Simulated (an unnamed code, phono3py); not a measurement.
# Calculated records

**Scattering channels in KCl (Sylvite, Fm-3m), one at a time**

The structure is cubic, space group Fm-3m (No. 225). The conventional cell has a = 6.077 Å, b = 6.077 Å, c = 6.077 Å, α = 90.00°, β = 90.00°, γ = 90.00°. K has 6 Cl at 3.04 Å nearest. Nearest to Cl lie 6 K at 3.04 Å. Farther neighbours and most contacts between anions are not listed.

```xyz
2
Lattice="0.0000 3.0386 3.0386 3.0386 0.0000 3.0386 3.0386 3.0386 0.0000" Properties=species:S:1:pos:R:3 pbc="T T T"
K     0.0000    0.0000    0.0000
Cl    3.0386    3.0386    3.0386
```

- method: DFT LDA, scalar-relativistic, plane waves, PAW; PAW set soft_1; phono3py on the unnamed code's force constants (and 1 further level or step)
- program: phono3py 4.10.0 and the unnamed code
- settings of one run: third order supercell 3×3×3, 6×6×6 supercell, pair cutoff 4.447 Å, dipole term on, q-mesh of the transport sums 17×17×17, isotopes natural, solver RTA, delta function tetrahedron
- cost: 19 runs, 9.6 min in all on 8 threads of Arm Neoverse V1, shared host (the runs of this entry)
- notes: The last step of the mesh series (21 to 27) moves κ at 300 K by +0.4 %, while the coarsest mesh gives 232 % of the densest value. A measured thermal conductivity near room temperature is 7.1 W/m/K (arXiv:1611.05714); the calculated 14.0 W/m/K differs by +97 %. The relaxed cell is 10 % smaller in volume than the database cell, which stiffens most phonons and usually raises κ; no run here tested that. Four-phonon, defect and boundary scattering, which are left out, would lower the calculated value; thermal expansion is left out too.
- κ at 300 K, RTA, natural isotopes, mesh 17×17×17: 10.3 W/m/K
- κ at 300 K, RTA, pure, mesh 17×17×17: 10.7 W/m/K
- κ at 300 K, LBTE, mesh 17×17×17: 14.0 W/m/K
- κ at 300 K, with coherences, mesh 17×17×17: 10.4 W/m/K
- κ at 300 K, no dipole term, mesh 17×17×17: 10.2 W/m/K

On these constants κ of KCl (Sylvite) at 300 K is 10.3 W/(m K) in the base run, by relaxation time; smearing and coherences move that between 10.3 and 10.6. The full solution gives 14.0 W/(m K) (phono3py, mesh 17×17×17). On the same constants and mesh the unnamed code's figure, which includes its coherence part, and phono3py's, which doesn't, differ by up to 4.2 %; with phono3py's own coherence part added, which is defined differently, the largest difference is 0.31 %.

[Logs are printed without paths, hosts, clocks, repeated set-up lines and the standing remarks that a program may print on its own settings, such as how far it seeks lower states.]

[Hosts, paths, dates, database ids (printed as entryN), source tags and the programs' standing remarks are cut or masked in the printed files.]

[A step with changed settings may run another functional than the one named; its input shows which.]
